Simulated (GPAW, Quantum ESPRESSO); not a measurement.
Consider CuRhO2 (R-3m).

```xyz
4
Lattice="1.5375 0.8877 5.7217 -1.5375 0.8877 5.7217 0.0000 -1.7754 5.7217" Properties=species:S:1:pos:R:3 pbc="T T T"
Rh    0.0000    0.0000    8.5825
Cu    0.0000    0.0000    0.0000
O     0.0000    0.0000   15.2597
O     0.0000    0.0000    1.9053
```

Absorber: atom 2, with 2 O at 1.91 Å (linear, site symmetry -3m). Method: GPAW, LDA, full core hole (charged cell), 16-atom cell with 6.2 Å between holes, 3×3×3 k points, dipole transitions, Gaussian full width 0.9 eV up to 4 eV, rising linearly to 3.5 eV at 25 eV.

The database entry behind the starting cell differs from later determinations by our own check (c about 0.4 % long), so it need not match the best structure at ambient conditions.

Q: Predict the near-edge structure at the Cu L₃ edge.

Main maxima up to 30 eV above the zero (height): 0.6 eV (1.58), 2.4 eV (1.08), 5.5 eV (1.04), 8.7 eV (1.02), 19.5 eV (2.06) and 25.6 eV (2.02). At an L edge the dipole rule selects empty d (and weakly s) states on the absorber. The total-energy difference plus the lowest empty eigenvalue puts the zero at 935.56 eV. One term is added: −6.53 eV, a third of the tabulated L₂–L₃ splitting, since the scalar-relativistic hole is their mean. The photon energy is then 929.03 eV. The tabulated edge of the element is 932.7 eV. The functional and the charged cell's background leave an error of a few eV in such absolute values.

The Cu L₃ spectrum (energy from the lowest empty level; intensity scaled to a mean of 1 over the first 20 eV; polarised curves are means over the symmetry-equivalent atoms):

```csv
E (eV),isotropic,ε ⊥ c,ε ∥ c
-2.0,0.00,0.00,0.00
-1.5,0.00,0.00,0.00
-1.0,0.01,0.01,0.01
-0.5,0.19,0.16,0.23
0.0,0.93,0.81,1.17
0.5,1.56,1.38,1.92
1.0,1.43,1.29,1.70
1.5,1.05,0.93,1.29
2.0,0.94,0.82,1.20
2.5,1.07,0.96,1.30
3.0,0.61,0.60,0.62
3.5,0.25,0.32,0.10
4.0,0.42,0.61,0.05
4.5,0.50,0.71,0.06
5.0,0.74,1.08,0.06
5.5,1.04,1.53,0.06
6.0,0.84,1.22,0.07
6.5,0.60,0.85,0.11
7.0,0.53,0.70,0.17
7.5,0.55,0.69,0.27
8.0,0.78,0.97,0.39
8.5,0.99,1.23,0.51
9.0,0.99,1.16,0.65
9.5,0.88,0.93,0.78
10.0,0.82,0.81,0.86
10.5,0.90,0.87,0.95
11.0,1.00,0.99,1.02
11.5,0.98,0.99,0.96
12.0,0.83,0.84,0.81
12.5,0.72,0.73,0.71
13.0,0.73,0.75,0.69
13.5,0.81,0.85,0.74
14.0,0.89,0.92,0.83
14.5,0.92,0.94,0.90
15.0,0.91,0.91,0.92
15.5,0.89,0.89,0.90
16.0,0.93,0.94,0.91
16.5,1.05,1.07,1.01
17.0,1.25,1.28,1.19
17.5,1.48,1.53,1.38
18.0,1.70,1.79,1.52
18.5,1.88,2.03,1.59
19.0,2.01,2.21,1.60
19.5,2.06,2.30,1.58
20.0,2.01,2.25,1.52
20.5,1.86,2.08,1.42
21.0,1.68,1.87,1.31
21.5,1.52,1.67,1.21
22.0,1.42,1.54,1.18
22.5,1.42,1.52,1.22
23.0,1.49,1.56,1.36
23.5,1.62,1.65,1.56
24.0,1.77,1.75,1.80
24.5,1.90,1.83,2.03
25.0,1.98,1.87,2.20
25.5,2.02,1.88,2.29
26.0,2.00,1.85,2.31
26.5,1.95,1.79,2.27
27.0,1.86,1.69,2.20
27.5,1.75,1.57,2.10
28.0,1.62,1.44,1.99
28.5,1.49,1.30,1.87
29.0,1.36,1.17,1.75
29.5,1.26,1.07,1.64
30.0,1.18,0.99,1.55
30.5,1.13,0.95,1.48
31.0,1.10,0.94,1.44
31.5,1.11,0.95,1.43
32.0,1.14,1.00,1.43
```

The hole lies in one spin channel, while the script sums the empty states of both and takes the lower zero; where the two channels are split, this blurs and shifts the curve. Only the L₃ part is meant: spin–orbit coupling of the core level isn't computed and the L₂ copy isn't added. The starting moments shrank to 0.00 μB or less, so this is hardly a magnetic state. The holes are only 6.2 Å apart, so the shape is probably not converged with cell size; no larger cell was run here. The mesh is coarse (0.46 Å⁻¹ between points), so small maxima may be mesh ripples. Lifetime broadening is put in by hand, and intensities beyond about 20 eV depend on it and on the partial waves. The structure is a published determination, not relaxed.

Measured cost of the runs behind these results (GPAW, LDA, spin-polarised, CuRhO2, cutoff 500 eV), all on 4 MPI ranks of Arm Neoverse V2, shared host:

| run | atoms | k-mesh | spectrum's k-mesh | empty bands | core hole | wall time |
| --- | --- | --- | --- | --- | --- | --- |
| SCF | 4 | 9×9×9 | – | – | – | 2.1 min |
| core-level spectrum | 16 | 3×3×3 | 3×3×3 | 134 | FCH | 4.6 min |

[Banner, clock and machine lines of the logs are left out without a mark of their own.]

[Logs are printed without paths, hosts, clocks, repeated set-up lines and the standing remarks that a program may print on its own settings, such as how far it seeks lower states.]

[Hosts, paths, dates, database ids (printed as entryN), source tags and the programs' standing remarks are cut or masked in the printed files.]

[Lists of maxima count a maximum above −3 eV only where it reaches 4 % of the highest in the window and stands out from its surroundings by 2 % of it (1.5 % where it reaches 55 %); shoulders and weaker maxima are passed over, and of the rest the first, up to two pre-edge ones and the few strongest are named.]

[This study's Quantum ESPRESSO runs used version 7.5.]
